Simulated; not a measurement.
# WS2 (2H monolayer): the gap up the ladder of methods

What gap does each level of theory give for WS2 (2H monolayer), and in what time?

Main program and level: unnamed code; density functionals, hybrids and G0W0, plane waves, PAW.

**Experimental background.**

- Gap 2.238 ± 0.003 eV: free-particle direct gap at K; magneto-absorption of Rydberg excitons; 4 K; monolayer (exfoliated monolayer encapsulated in hBN) (“Revealing exciton masses and dielectric properties of monolayer semiconductors with high magnetic fields”, 2019, pmc:6744484).

- Gap 2.27 eV: quasiparticle gap, capped by bilayer graphene, n=1 energy plus inferred exciton binding energy; reflectance contrast spectroscopy with empirical scaling; 70 K; monolayer (exfoliated monolayer covered with bilayer graphene) on fused silica (“Coulomb engineering of the bandgap and excitons in two-dimensional materials”, 2017, pmc:5418602).

- Gap 2.14 eV: transport (quasiparticle) gap of monolayer from electron and hole threshold voltage difference; ionic liquid gated FET transport; 240 K; monolayer (exfoliated monolayer on SiO2/Si covered by DEME-TFSI ionic liquid) (“Mono- and Bilayer WS2 Light-Emitting Transistors”, 2014, arxiv:1403.7551).

- Gap 1.96 eV: optical gap, A exciton peak from PL (not quasiparticle gap); photoluminescence, 532 nm excitation; monolayer (as-grown CVD monolayer single crystal) on SiO2/Si (“Ultrafast formation of interlayer hot excitons in atomically thin MoS2/WS2 heterostructures”, 2016, pmc:4992179).

- Gap 1.93 eV: optical gap, neutral exciton PL peak; photoluminescence, 532 nm excitation; monolayer (CVD island on single-layer and bilayer graphene/SiC, ambient conditions) on graphene on 6H-SiC(0001) (“Nanoscale patterning of quasiparticle band alignment”, 2019, arxiv:1903.05345).

This is a selection; 30 further reports are not listed.

### Step 1. Starting point

The cell holds 3 atoms: 1 W and 2 S. Cell: a = 3.126 Å, b = 3.126 Å, c = 29.400 Å, α = 90.0°, β = 90.0°, γ = 120.0°. It derives from S2W1. Vacuum lies along c.

The structure was relaxed with LDA. The runs that relaxed it are not among those shown. Spin-orbit coupling is left out unless a step names it. The Coulomb interaction is cut off across the vacuum.

The logs state that the PAW files were generated under PBE.

### Step 2. LDA on the 9×9×1 mesh

Levels along a band path and on the mesh show where this functional puts the band edges.

This step: DFT, LDA, plane waves, PAW; PAW set soft_1.

Contents of input.yaml:

```yaml
crystal:
  lattice:
    - [3.1256831857, 0.0, 0.0]
    - [-1.5628415929, 2.706921043, 0.0]
    - [0.0, 0.0, 29.4]
  atoms:
    - { symbol: W, position: [0.3333333333, 0.6666666667, 0.5] }
    - { symbol: S, position: [0.6666666667, 0.3333333333, 0.5530747806] }
    - { symbol: S, position: [0.6666666667, 0.3333333333, 0.4469252194] }
  periodic: [true, true, false]
kpoints:
  mp_grid: { grid: [9, 9, 1] }
  band_path:
    path:
      - [0, 0, 0]
      - [0.5, 0, 0]
      - [0.3333333333333, 0.3333333333333, 0]
      - [0, 0, 0]
    npoints: 10
hamiltonian:
  xc: lda
  pseudopotentials: { kind: paw, paw: { folder: soft_1 }, xc_functional: pbe }
scf:
  occupations: { method: fermi_dirac, width: 0.02 }
  n_extra_bands: 5
output:
  eigenvalues: true
  forces: true
  stress: true
  write_density: true
  write_potential: true
  elf: true
  volumetric_format: npy
```

On the command line:

```sh
$ dft run input.yaml --threads 2 --pin off --max-ram 92160MiB --backend cuda --events-out ev --progress --plain --runs-dir out --devices 1 --max-vram 13GiB
```

Numbers of over 12 decimals in the logs are rounded to 6 here.

Output:

```text
scf.n_extra_bands = 5 over 13 filled bands (N_el = 26.0): the run solves 18 bands
GPUs: using 1 of 1 available (devices: 1).
Engine: dft, x86_64-unknown-linux-gnu
Pseudopotentials: kind: paw
Pseudopotential: W, paw, valence charge 14, recommended cutoff 420 eV (normal), soft_1/W.paw
Pseudopotential: S, paw, valence charge 6, recommended cutoff 420 eV (normal), soft_1/S.paw
Functional definition: SPW92
  exchange = slater_x
  correlation = pw_c
device memory: the entry about to start is reckoned to put 1.6 GiB on a device that reports 52.3 GiB free (of which the cap on the GPU budget leaves the run 13.0 GiB)
GPU FFT provider: cuFFT
GPU libraries: cuBLAS 13.8.2, cuFFT 12.4.0, cuSOLVER 12.3.4
Crystal: 3 atoms, lattice volume = 248.753 Å³
Basis set: ecut = 420 eV, 4815 PW (Γ)
Bands: 18, of which v1, the nominal top of the filled ones, is band 13 counted from 1 (12 counted from 0)
Symmetry: 12 space group operations
Space group: P-6m2 (ITA 187), of the structure as read, at distance tolerance 6.3e-5 Å
k-points: 12 of 81 (time reversal used)
Non-local potential: W, projectors of the file, l = 0: 3, l = 1: 2, l = 2: 2, l = 3: 1
Non-local potential: S, projectors of the file, l = 0: 2, l = 1: 2, l = 2: 1
PAW form: soft (Blöchl's): semilocal exchange-correlation on the pseudo side does not see the compensation charge
PAW frozen core: W, regenerated for the run's functional, and the local potential with it (the file was generated under x = pbe(κ = 0.804, μ = 0.219515), c = pbe(β = 0.066725))
PAW frozen core: S, regenerated for the run's functional, and the local potential with it (the file was generated under x = pbe(κ = 0.804, μ = 0.219515), c = pbe(β = 0.066725))
PAW one-centre angular grid: W, 590 points (default); XC on 64 Gauss nodes
PAW one-centre angular grid: S, 110 points (default); XC on 64 Gauss nodes
Initial density: superposition of atomic densities (neutral atoms: chi_scale 0, normalization atom)
Initial wavefunctions: pseudopotential atomic-orbital guess
GPU buffer pool allocated for 115200 grid points (all kernels)
GPU transforms: local potential and band sums: pruned to the plane-wave sphere, on 24×24×200
Functional: x = slater, c = lda
SCF iter   1: F=—  HF=-11872.892751 eV  |F-HF|=—  |Δ(HF+E_count)|=         —  Δρ=2.04e-2  dr2=1.31e0  ethr=3.10e-3  ⟨swp⟩=19.8  Hψ=2639  notcnv=0
preconditioner: auto → none  [insulator: Δε(μ)=1.905 eV  Ē_g=9.800 eV  σ=0.020 eV  W_gap=1.00  n_scr=16 (ndim 8)  ℏωp=10.0 eV  f_vac=0.756  D(μ)=0.00/eV (n_scr^D=0)  ε∞_Penn≈2.0]
SCF iter   2: F=—  HF=-11872.459551 eV  |F-HF|=—  |Δ(HF+E_count)|=   4.33e-1  Δρ=7.84e-3  dr2=1.51e-1  ethr=3.10e-3  ⟨swp⟩=4.8  Hψ=658  notcnv=0  defer=12
SCF iter   3: F=—  HF=-11872.457567 eV  |F-HF|=—  |Δ(HF+E_count)|=   1.98e-3  Δρ=5.69e-3  dr2=2.18e-1  ethr=5.79e-4  ⟨swp⟩=4.4  Hψ=554  notcnv=0  defer=12
SCF iter   4: F=—  HF=-11872.425351 eV  |F-HF|=—  |Δ(HF+E_count)|=   3.22e-2  Δρ=3.14e-3  dr2=2.93e-2  ethr=5.79e-4  ⟨swp⟩=4.0  Hψ=471  notcnv=0  defer=12
SCF iter   5: F=—  HF=-11872.420718 eV  |F-HF|=—  |Δ(HF+E_count)|=   4.63e-3  Δρ=8.78e-4  dr2=3.24e-3  ethr=1.13e-4  ⟨swp⟩=3.4  Hψ=416  notcnv=0  defer=12
SCF iter   6: F=—  HF=-11872.420267 eV  |F-HF|=—  |Δ(HF+E_count)|=   4.51e-4  Δρ=1.26e-4  dr2=2.42e-5  ethr=1.25e-5  ⟨swp⟩=3.5  Hψ=477  notcnv=0  defer=12
SCF iter   7: F=—  HF=-11872.420384 eV  |F-HF|=—  |Δ(HF+E_count)|=   1.17e-4  Δρ=5.96e-5  dr2=1.52e-5  ethr=9.32e-8  ⟨swp⟩=3.4  Hψ=502  notcnv=0  defer=12
SCF iter   8: F=—  HF=-11872.420381 eV  |F-HF|=—  |Δ(HF+E_count)|=   2.78e-6  Δρ=1.34e-5  dr2=7.41e-7  ethr=5.86e-8  ⟨swp⟩=3.1  Hψ=349  notcnv=0  defer=12
SCF iter   9: F=-11872.420381 eV  HF=-11872.420381 eV  |F-HF|=4.20e-9  |Δ(HF+E_count)|=   8.40e-8  Δρ=2.04e-6  dr2=7.42e-9  ethr=3.85e-10  ⟨swp⟩=29.7  Hψ=2774  notcnv=0
SCF 1 converged in 9 iterations: F = -11872.420381 eV  dr2 = 7.42e-9
[...]
device memory: the entry about to start is reckoned to put 1.5 GiB on a device that reports 56.5 GiB free (of which the cap on the GPU budget leaves the run 13.0 GiB)
NSCF: frozen V_eff on 31 k-points, pencils in batches of 32, up to order 80
WARN: The output density's exchange-correlation potential varies sharply where the density is thin. Do not read a vacuum level from v_tot or v_xc, or from such a field of the output density. On a cell that repeats whose density bears no net charge and no dipole along the vacuum's axis use v_es (v_loc + v_h of the components); under efield.dipole_correction with no amplitude use v_es + v_field, which holds any externa [...]
SCF converged after 9 iterations
Free energy (F): -11872.420381 eV
Harris-Foulkes:  -11872.420381 eV  (|F-HF|=4.20e-9)
Internal energy: -11872.420381 eV  (E = F + TS)
E sigma→0 (E₀):  -11872.420381 eV
Fermi energy:    -4.951645 eV
--- Per-component energies (eV) ---
  E_band       = -628.346806
  E_kinetic    = 638.060617
  E_local      = -44355.673411  (includes V_loc(G=0)·N_el)
  E_nonlocal   = 51.940287
  E_hartree    = 21812.244019
  E_xc         = -443.634060
  E_vxc        = -399.175976  (∫ρ·V_xc dr)
  E_paw        = -9478.432268  (= ΣΔE_a)
  E_vpaw       = -187.986266  (= ΣTr[D̂ρ^β])
  E_aug_tail   = 0.000151  (compensation charges beyond the density's cutoff)
  E_ewald      = 19902.484639
  E_core_change = 0.589645  (= ΣΔE_core)
  E_smearing   = -0.000000  (= −TS)
  E_closure    = -0.000000  (closes the sum)
  Σ components = -11872.420381   (vs F -11872.420381, Δ=0.00e0)
--- Forces (eV/Å), atoms counted from 1 ---
  atom   1  W      0.00000000     0.00000000     0.00000000
  atom   2  S      0.00000000    -0.00000000     0.00411744
  atom   3  S      0.00000000    -0.00000000    -0.00411744
  max |Σ_I F_I| component: 9.71e-17 eV/Å
--- 2D stress c σ (N/m, compression-positive) ---
        0.000040       0.000000       0.000000
        0.000000       0.000040       0.000000
        0.000000       0.000000       0.000000
  P = ½ c Tr σ = 0.0000 N/m
--- Band table (eV; the first three rows and the last of 12) ---
  k-point 0: bands = [... 9 lower, -8.1458, -7.5042, -7.5042, -6.0993, -2.8920, -2.8920, -2.6973, -2.6973, ... 1 higher]
  k-point 1: bands = [... 9 lower, -8.5999, -7.8299, -7.2640, -6.1880, -3.2207, -3.0494, -2.8895, -2.5073, ... 1 higher]
  k-point 2: bands = [... 9 lower, -8.4790, -8.0434, -7.4652, -6.6931, -3.6480, -3.2028, -2.8096, -1.7777, ... 1 higher]
  k-point 11: bands = [... 9 lower, -9.8085, -9.2477, -8.3240, -5.9448, -3.9582, -2.6470, -1.7030, -0.0554, ... 1 higher]
```

Elapsed: 8.8 s, on 1 × NVIDIA H100 80GB HBM3 (shared by 6 runs) with 2 threads of AMD EPYC 7R13 (Zen 3), shared host; peak memory 0.93 GiB.

Numbers from this step:

* filled bands: 13
* gap: 1.987 eV
* valence top at: K
* conduction bottom at: K
* least direct gap: 1.987 eV
* cell height: 29.40 Å
* thickness between outer atoms: 3.121 Å
* ionisation potential (top face): 5.945 eV
* electron affinity (top face): 3.958 eV

Over mesh and path the gap is 1.987 eV, direct, at k = (0.333, 0.333, 0.000). The program's warnings for this run: xc potential rough in thin density.

### Step 3. LDA+SOC on the 9×9×1 mesh

This run has two-component orbitals with spin-orbit coupling.

This step: DFT, LDA with spin-orbit coupling, plane waves, PAW; PAW set soft_1.

input.yaml, the sections that differ from step 2:

```yaml
kpoints:
  mp_grid: { grid: [9, 9, 1] }
  band_path:
    path: [[0.0, 0.0, 0.0], [0.5, 0.0, 0.0], [0.3333333333, 0.3333333333, 0.0]]
    npoints: 1
hamiltonian:
  xc: lda
  pseudopotentials: { kind: paw_fr, paw: { folder: soft_1 }, xc_functional: pbe }
scf:
  occupations: { method: fixed }
  n_extra_bands: 10
magnetization:
  noncollinear: true
  spin_orbit: true
# crystal, output: as in step 2
```

Output:

```text
[...]
GPUs: using 1 of 1 available (devices: 1).
[...]
non-collinear run that drives no moment, with spin-orbit: no starting moment large enough to seed its density (crystal.atoms[].spin), no starting occupations that ask for one, no magnetisation constraint and no magnetic field, so the semilocal B_xc is pinned to zero
[...]
GPU FFT provider: cuFFT
GPU libraries: cuBLAS 13.8.2, cuFFT 12.4.0, cuSOLVER 12.3.4
Crystal: 3 atoms, lattice volume = 248.753 Å³
Basis set: ecut = 420 eV, 4815 PW (Γ)
Bands: 36, of which v1, the nominal top of the filled ones, is band 26 counted from 1 (25 counted from 0)
Symmetry: 12 space group operations + 12 with time reversal
[...]
k-points: 12 of 81 (time reversal used)
Projection manifold: j_resolved (fully-relativistic pseudo-atomic orbitals)
[...]
Fermi energy:    -5.727494 eV
[...]
--- Forces (eV/Å), atoms counted from 1 ---
  atom   1  W      0.00000000     0.00000000     0.00000000
  atom   2  S      0.00000000    -0.00000000     0.00412597
  atom   3  S      0.00000000     0.00000000    -0.00412597
  max |Σ_I F_I| component: 9.71e-17 eV/Å
--- 2D stress c σ (N/m, compression-positive) ---
       -0.036786       0.000000       0.000000
       -0.000000      -0.036786       0.000000
        0.000000       0.000000       0.000000
  P = ½ c Tr σ = -0.0368 N/m
--- Band table (eV; the first three rows and the last of 12) ---
  k-point 0: bands = [... 22 lower, -7.3896, -7.3896, -6.0647, -6.0647, -2.9703, -2.9703, -2.9025, -2.9025, ... 6 higher]
  k-point 1: bands = [... 22 lower, -7.2645, -7.2645, -6.1608, -6.1608, -3.2856, -3.2856, -3.0078, -3.0078, ... 6 higher]
  k-point 2: bands = [... 22 lower, -7.4645, -7.4645, -6.6696, -6.6696, -3.6930, -3.6930, -3.1714, -3.1714, ... 6 higher]
  k-point 11: bands = [... 22 lower, -8.3632, -8.2936, -6.1446, -5.7275, -3.9997, -3.9613, -2.6588, -2.6116, ... 6 higher]
[key lines of the parts left out:]
SCF converged after 10 iterations
Magnetization: |M| = 0.0000 μB,  M = (+0.0000, +0.0000, +0.0000) μB
Free energy (F): -11896.067912 eV
```

Elapsed: 7.3 s, on 1 × NVIDIA H100 80GB HBM3 (shared by 6 runs) with 2 threads; peak memory 1 GiB.

Numbers from this step:

```yaml
gap: 1.728 eV
valence_top_at: K
conduction_bottom_at: K
least_direct_gap: 1.728 eV
cell_height: 29.40 Å
thickness_between_outer_atoms: 3.121 Å
ionisation_potential_top_face: 5.727 eV
electron_affinity_top_face: 4.000 eV
```

Over mesh and listed points the gap is 1.728 eV, direct, at k = (0.333, 0.333, 0.000). LDA+SOC against LDA: 1.728 − 1.987 = −0.259 eV, with the same mesh, set of files (read in its fully relativistic form for the spin-orbit run) and cutoff, and both edges at the same k points. The spin-orbit run sees mesh and listed points alone, so its gap is an upper bound: the coupling can move an edge off these points, the more so as this crystal has no centre of inversion, and the change over the zone, its sign included where it is small, is not known. The program's warnings for this run: xc potential rough in thin density.

### Step 4. HSE06 on the 9×9×1 mesh

HSE06 mixes in a quarter of exact exchange at short range.

This step: DFT, HSE06, plane waves, PAW; PAW set soft_1.

input.yaml, the sections that differ from step 3:

```yaml
hamiltonian:
  xc: hse06
  pseudopotentials: { kind: paw, paw: { folder: soft_1 } }
scf:
  occupations: { method: fixed }
  n_extra_bands: 5
output:
  eigenvalues: true
# crystal, kpoints: as in step 3
# magnetization: removed
```

Output:

```text
[...]
GPUs: using 1 of 1 available (devices: 1).
[...]
davidson cushion auto → on  (no smearing: the cushion is to keep the highest requested band from converging to the state above it; pin scf.eigensolver.cushion to override)
[...]
GPU FFT provider: cuFFT
GPU libraries: cuBLAS 13.8.2, cuFFT 12.4.0, cuSOLVER 12.3.4
Crystal: 3 atoms, lattice volume = 248.753 Å³
Basis set: ecut = 420 eV, 4815 PW (Γ)
[...]
k-point 0: bands = [... 9 lower, -8.7157, -7.8981, -7.8981, -6.2728, -2.2983, -2.2983, -2.1485, -2.1485, ... 1 higher]
  k-point 1: bands = [... 9 lower, -9.1799, -8.2614, -7.7345, -6.3934, -2.6958, -2.4364, -2.3607, -1.8711, ... 1 higher]
  k-point 2: bands = [... 9 lower, -8.9950, -8.5787, -8.0064, -6.9746, -3.1418, -2.6938, -2.1546, -1.0546, ... 1 higher]
  k-point 11: bands = [... 9 lower, -10.6307, -9.9319, -8.9845, -6.0883, -3.5738, -1.9442, -1.0068, 0.8916, ... 1 higher]
  the weakly bound empty levels are not read free of the cell's end (exact_exchange)
[key lines of the parts left out:]
Free energy (F): -12194.490731 eV
Fermi energy:    -6.088329 eV
```

The job ended after 17 s (1 × NVIDIA H100 80GB HBM3 (shared by 6 runs) with 2 threads; peak memory 1.5 GiB).

Numbers from this step:

```
gap                             : 2.515 eV
valence top at                  : K
conduction bottom at            : K
least direct gap                : 2.515 eV
ionisation potential (top face) : 6.088 eV
electron affinity (top face)    : 3.574 eV
exact-exchange fraction         : 0.25
```

Over mesh and listed points the gap is 2.515 eV, direct, at k = (0.333, 0.333, 0.000). HSE06 against LDA: 2.515 − 1.987 = +0.528 eV, with the same mesh, files and cutoff, and both edges at the same k points.

(Part 1 of 2 ends here.)

[Paths, hosts, dates, memory and timing lines, banners, echoed tables and standing remarks are left out of the program output.]

[Logs are printed without paths, hosts, clocks, repeated set-up lines and the standing remarks that a program may print on its own settings, such as how far it seeks lower states.]

[Runs of the session that timed out or met a known fault of the program may be left out.]

[Cells called generated may have been cut or substituted from an entry of the Crystallography Open Database or the Materials Project.]

[Hosts, paths, dates, database ids (printed as entryN), source tags and the programs' standing remarks are cut or masked in the printed files.]
